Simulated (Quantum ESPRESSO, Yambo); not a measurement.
SiC (Moissanite), treated twice.

```xyz
4
Lattice="3.0760 0.0000 0.0000 -1.5380 2.6639 0.0000 0.0000 0.0000 5.0480" Properties=species:S:1:pos:R:3 pbc="T T T"
Si    0.0000    1.7759    0.0000
Si    1.5380    0.8880    2.5240
C     0.0000    1.7759    1.9435
C     1.5380    0.8880    4.4675
```

The cell and positions come from the Crystallography Open Database and are kept as given unless a step says otherwise.

The first (Yambo, G0W0 on PBE, norm-conserving files, 6×6×4 mesh, 116 bands, screening to 142.9 eV, Godby-Needs plasmon pole) moved the gap on the mesh from 2.33 eV to 2.92 eV.

Question: What gap does the second give (Yambo, one-shot COHSEX on PBE, norm-conserving files, 6×6×4 mesh, 116 bands, screening to 142.9 eV, static)?

3.83 eV, that is +0.91 eV from the first. The static limit lacks the factor Z and usually overshoots.

In the one-shot COHSEX run levels were corrected at 3 k points alone, so a gap called «on the mesh» is the least over those, and an edge elsewhere would be missed.

Wall times in the study that this comes from, which may hold more runs than are used here (PBE, SiC, 4 atoms, k-mesh 6×6×4, cutoff 74 Ry), all on 8 MPI ranks of Intel Xeon Platinum 8488C (Sapphire Rapids), shared host:

| program | run | bands | wall time |
| --- | --- | --- | --- |
| Quantum ESPRESSO's pw.x | SCF | – | 3.6 s |
| Quantum ESPRESSO's pw.x | states at fixed density | 273 | 26 s |

Each time is that of one step. Some steps read the files of earlier runs, which need not all be listed here.

[Paths, hosts, dates, memory and timing lines, banners, echoed tables and standing remarks are left out of the program output.]

[Logs are printed without paths, hosts, clocks, repeated set-up lines and the standing remarks that a program may print on its own settings, such as how far it seeks lower states.]

[Runs of the session that timed out or met a known fault of the program may be left out.]

[Hosts, paths, dates, database ids (printed as entryN), source tags and the programs' standing remarks are cut or masked in the printed files.]

[This study's Quantum ESPRESSO runs used version 7.5.]
